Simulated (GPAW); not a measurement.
**Cost against accuracy in the optics of CdS (Hawleyite)**

How far do the settings move the optical read-outs of CdS (Hawleyite)?

Program: GPAW 26.7.0. Level of theory: DFT, PBE, plane-wave PAW (GPAW data sets), scalar-relativistic, RPA, optical limit. Results are calculated unless marked as measured.

Report form: the programs' logs are mostly left out.

### Step 1. The starting structure

Symmetry: F-43m, No. 216, cubic system. Conventional cell: a = 5.833 Å, b = 5.833 Å, c = 5.833 Å, α = 90.00°, β = 90.00°, γ = 90.00°. Nearest to Cd lie 4 S at 2.53 Å. Nearest to S lie 4 Cd at 2.53 Å. Farther neighbours and most contacts between anions are not listed.

Coordinates:

```cif
data_structure
_symmetry_space_group_name_H-M 'P 1'
_symmetry_Int_Tables_number 1
_cell_length_a 4.1246
_cell_length_b 4.1246
_cell_length_c 4.1246
_cell_angle_alpha 60.000
_cell_angle_beta 60.000
_cell_angle_gamma 60.000
_cell_volume 49.62
loop_
_atom_site_label
_atom_site_type_symbol
_atom_site_fract_x
_atom_site_fract_y
_atom_site_fract_z
_atom_site_occupancy
Cd1 Cd 0.00000 0.00000 0.00000 1
S2 S 0.75000 0.75000 0.75000 1
```

### Step 2. Ground state

The self-consistent density comes first; it also tells whether there is a gap, which decides the occupations and the need for a Drude term.

This step: DFT, PBE, plane-wave PAW (GPAW data sets), scalar-relativistic, ground state (GPAW 26.7.0).

The input, gs.py:

```python
from ase import Atoms
from ase.dft.bandgap import bandgap
from gpaw import GPAW, PW, FermiDirac

atoms = Atoms(['Cd', 'S'],
              cell=[[0.000000000000, 2.916500000000, 2.916500000000],
                    [2.916500000000, 0.000000000000, 2.916500000000],
                    [2.916500000000, 2.916500000000, 0.000000000000]],
              scaled_positions=[[0.000000000000, 0.000000000000, 0.000000000000],
                                [0.750000000000, 0.750000000000, 0.750000000000]],
              pbc=[True, True, True])
atoms.calc = GPAW(mode=PW(500), xc='PBE', kpts={'size': (7, 7, 7), 'gamma': True},
                  occupations=FermiDirac(0.05), maxiter=150, txt='gs.txt')
print('energy (eV)', atoms.get_potential_energy())
print('Fermi level (eV)', atoms.calc.get_fermi_level())
print('valence electrons', atoms.calc.get_number_of_electrons())
print('gap (eV)', bandgap(atoms.calc, output=None)[0])
print('direct gap (eV)', bandgap(atoms.calc, direct=True, output=None)[0])
atoms.calc.write('gs.gpw')
```

Run with:

```bash
> OMP_NUM_THREADS=1 python gs.py
```

Wall time 8.1 s (1 thread of Arm Neoverse V1, shared host); peak memory 0.14 GiB.

Read-outs, printed or worked out from the files:

| Item | Value |
| --- | --- |
| energy | -6.318 eV |
| Fermi energy | 4.198 eV |
| gap on the k-mesh | 1.127 eV |
| direct gap on the mesh | 1.127 eV |
| electrons | 18 |

There is a gap, 1.13 eV on this mesh (points off the mesh can give less), so no carriers' term is needed.

### Step 3. Bands for the response

At the fixed density, many empty bands are solved on the mesh of the response, since the spectrum sums over them.

This step: DFT, PBE, plane-wave PAW (GPAW data sets), scalar-relativistic, bands at fixed density (GPAW 26.7.0).

The input, nscf.py:

```python
from ase.dft.bandgap import bandgap
from gpaw import GPAW, FermiDirac

calc = GPAW('gs.gpw').fixed_density(kpts={'size': (10, 10, 10), 'gamma': True}, nbands=41, convergence={'bands': 35},
                                    occupations=FermiDirac(0.001), txt='nscf.txt')
print('gap (eV)', bandgap(calc, output=None)[0])
print('direct gap (eV)', bandgap(calc, direct=True, output=None)[0])
print('top band over the Fermi level (eV)', min(calc.get_eigenvalues(kpt=k)[34] for k in range(len(calc.get_ibz_k_points()))) - calc.get_fermi_level())
calc.write('full.gpw', mode='all')
```

Run with:

```bash
> OMP_NUM_THREADS=1 python nscf.py
```

It took 82 s on 1 thread; peak memory 0.2 GiB.

### Step 4. Dielectric function, RPA

Local fields let the induced charge screen the field inside the cell, which as a rule lowers ε, most along directions where the density is uneven.

This step: DFT, PBE, plane-wave PAW (GPAW data sets), scalar-relativistic, RPA, optical limit (GPAW 26.7.0).

The input, df.py:

```python
from gpaw.response.df import DielectricFunction

df = DielectricFunction('full.gpw', frequencies={'type': 'nonlinear', 'domega0': 0.03, 'omega2': 8},
                        ecut=60,
                        eta=0.1,
                        nbands=35,
                        txt='df.txt')
for direction in ['x']:
    df.get_dielectric_function(xc='RPA', direction=direction, filename=f'df_{direction}.csv')
```

Run with:

```bash
> OMP_NUM_THREADS=1 python df.py
```

The job ended after 10 s (1 thread; peak memory 0.29 GiB).

Numbers from this step:

| Property | Result |
| --- | --- |
| electronic dielectric constant ε∞, mean over x, y and z (by symmetry where fewer were run) | 5.927 |

The Im ε, E ∥ x has structure finer than the step of the table below, so its rows give means over 0.5 eV, whole bins alone (the curve runs from 0 to 21.9 eV). Peaks (eV: height): 1.84: 3.21, 3.34: 3.29, 3.85: 6.04, 4.24: 6.05, 5.17: 5.43, 6.02: 7.13, 7.61: 5.92.

Sum at mesh points, not converged in k; values under the direct gap are tails of Lorentzian lines. The Im ε, E ∥ x by photon energy; means over each step:

```csv
photon energy (eV),"Im ε, E ∥ x"
0.5,0.0792
1.0,0.876
1.5,0.739
2.0,1.94
2.5,1.66
3.0,2.62
3.5,3.05
4.0,4.79
4.5,4.49
5.0,4.30
5.5,5.20
6.0,6.60
6.5,5.05
7.0,4.32
7.5,5.26
8.0,4.83
8.5,4.26
9.0,2.74
9.5,2.16
10.0,1.63
10.5,1.52
11.0,1.44
11.5,1.48
12.0,1.27
12.5,1.20
13.0,1.04
13.5,0.847
14.0,0.974
14.5,0.997
15.0,0.746
15.5,0.605
16.0,0.530
16.5,0.505
17.0,0.568
17.5,0.580
18.0,0.507
18.5,0.471
19.0,0.452
19.5,0.476
20.0,0.513
20.5,0.448
21.0,0.388
21.5,0.362
```

### Step 5. ALDA kernel

ALDA on top of RPA lets exchange and correlation respond too.

This step: DFT, PBE, plane-wave PAW (GPAW data sets), scalar-relativistic, linear-response TDDFT with the ALDA kernel, optical limit (GPAW 26.7.0).

Edit df.py of step 4 so:

```diff
@@ -8,2 +8,2 @@
 for direction in ['x']:
-    df.get_dielectric_function(xc='RPA', direction=direction, filename=f'df_{direction}.csv')
+    df.get_dielectric_function(xc='ALDA', direction=direction, filename=f'df_{direction}.csv')
```

Run with:

```bash
> OMP_NUM_THREADS=1 python df.py
```

Wall time 12 s (1 thread); peak memory 0.65 GiB.

This step gave:

| Item | Value |
| --- | --- |
| electronic dielectric constant ε∞, mean over x, y and z (by symmetry where fewer were run) | 6.196 |

The Im ε has structure finer than the step of the table below, so its rows give means over 0.5 eV, whole bins alone (the curve runs from 0 to 21.9 eV). Peaks (eV: height): base run 1.84: 3.21, 3.34: 3.29, 3.85: 6.04, 4.24: 6.05, 5.17: 5.43, 6.02: 7.13, 7.61: 5.92; ALDA kernel 1.84: 3.40, 3.34: 3.62, 3.85: 6.71, 4.24: 6.68, 5.17: 5.89, 6.02: 7.26, 7.61: 6.13.

The runs together. The Im ε by photon energy; means over each step:

```csv
photon energy (eV),base run,ALDA kernel
0.5,0.0792,0.0833
1.0,0.876,0.909
1.5,0.739,0.784
2.0,1.94,2.06
2.5,1.66,1.82
3.0,2.62,2.90
3.5,3.05,3.43
4.0,4.79,5.31
4.5,4.49,4.76
5.0,4.30,4.70
5.5,5.20,5.59
6.0,6.60,6.77
6.5,5.05,5.10
7.0,4.32,4.50
7.5,5.26,5.49
8.0,4.83,4.94
8.5,4.26,4.20
9.0,2.74,2.70
9.5,2.16,2.15
10.0,1.63,1.66
10.5,1.52,1.57
11.0,1.44,1.51
11.5,1.48,1.57
12.0,1.27,1.30
12.5,1.20,1.21
13.0,1.04,0.993
13.5,0.847,0.853
14.0,0.974,0.986
14.5,0.997,1.00
15.0,0.746,0.721
15.5,0.605,0.590
16.0,0.530,0.523
16.5,0.505,0.523
17.0,0.568,0.575
17.5,0.580,0.575
18.0,0.507,0.504
18.5,0.471,0.451
19.0,0.452,0.448
19.5,0.476,0.491
20.0,0.513,0.526
20.5,0.448,0.439
21.0,0.388,0.393
21.5,0.362,0.352
```

ε∞ goes from 5.93 to 6.20, at about the same cost with the bands' step included (this step alone took 12 s, against 10 s).

### Step 6. Results

- electronic dielectric constant ε∞, mean over x, y and z (by symmetry where fewer were run) (RPA): 5.93

In words: ε∞ moves in “ALDA kernel” (+5 %). On the mesh the gap is 1.13 eV and the least direct gap 1.13 eV. In the base spectrum excitons and phonon-assisted transitions are missing; PBE gaps are as a rule too small, which pulls the onset down and ε∞ up. In this version of GPAW the matrix elements of the optical limit are incomplete, which can lower ε − 1 by up to a tenth where first-row anions or d states rule, and shift it by more in d metals. In the base run the sum runs over mesh points 0.19 Å⁻¹ apart with no interpolation, so peaks are partly noise of the mesh; over so small a direct gap single mesh points weigh heavily, so ε∞, n and their changes from run to run can be far off.

[Machine, clock and banner lines and Python warnings are left out of the logs.]

[Logs are printed without paths, hosts, clocks, repeated set-up lines and the standing remarks that a program may print on its own settings, such as how far it seeks lower states.]

[Hosts, paths, dates, database ids (printed as entryN), source tags and the programs' standing remarks are cut or masked in the printed files.]
